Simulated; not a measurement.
# AlRh (Pm-3m): heat capacity C_V against temperature, fitted and tested on a withheld row

System: AlRh (Pm-3m), 1 Al and 1 Rh in the cell. Cell as run: a = 2.972, b = 2.972, c = 2.972 Å, angles 90.0, 90.0, 90.0°, 2 atoms. From the study “AlRh (Pm-3m): phonons and vibrational spectra”.

Method: DFT PBEsol, scalar-relativistic, plane waves, PAW. Settings shared by all rows: cutoff 420 eV, 12×12×12 k-mesh, 4×4×4 q-mesh, Methfessel-Paxton occupations, smearing width 0.15 eV. These are harmonic frequencies at zero temperature: anharmonic shifts, linewidths and thermal expansion are left out.

Harmonic thermodynamic functions per atom, from the density of states. Interpolated from a 4×4×4 q mesh.

The table, with one value held back:

```tsv
temperature (K)	heat capacity C_V (J/mol-atom/K)
0	0.00
50	3.22
100	11.10
200	19.42
300	22.20
400	23.33
500	23.89
600	24.20
700	24.40
800	24.52
900	24.61
1000	?
```

Q: Fit the rows given and predict the heat capacity C_V at temperature = 1000 K.

**Law.** At high temperature the harmonic heat capacity approaches 3R as C_V = 3R (1 − Θ²/20T² + b/T⁴), a parabola in 1/T², with Θ the second-moment Debye temperature. Only rows above 0.85 × 3R are used. In symbols, C_V = c0 + c1 w + c2 w², w = 10⁴/T², with heat capacity C_V in J/mol-atom/K.

**Fit.** Least squares on 7 rows gives c0 = 24.9423, c1 = -27.2437 and c2 = 23.0765.

```tsv
temperature (K)	w	computed	fit	computed − fit
300	0.11111	22.20	22.200	0.000
400	0.0625	23.33	23.330	0.000
500	0.04	23.89	23.889	0.001
600	0.027778	24.20	24.203	-0.003
700	0.020408	24.40	24.396	0.004
800	0.015625	24.52	24.522	-0.002
900	0.012346	24.61	24.609	0.001
```

The intercept, 24.94, stands against 3R = 24.94 J/(mol K). From the linear term, Θ = √(−20 × 10⁴ c1 / c0) = 467 K.

**Prediction.** At temperature = 1000 K, w = 0.01, so the law predicts 24.672 J/mol-atom/K. The computed value is 24.67 J/mol-atom/K, within one unit of its last digit of the prediction. The row lies beyond the fitted rows, so this is an extrapolation. The miss is of the size of the rounding of the printed values.

Cost of the run (DFPT phonons, PBEsol, AlRh, 2 atoms, k-mesh 12×12×12, cutoff 420 eV, q-mesh 4×4×4): 1.8 min of wall time on 4 threads of Arm Neoverse V2, shared host.

[Logs are printed without paths, hosts, clocks, repeated set-up lines and the standing remarks that a program may print on its own settings, such as how far it seeks lower states.]

[Hosts, paths, dates, database ids (printed as entryN), source tags and the programs' standing remarks are cut or masked in the printed files.]
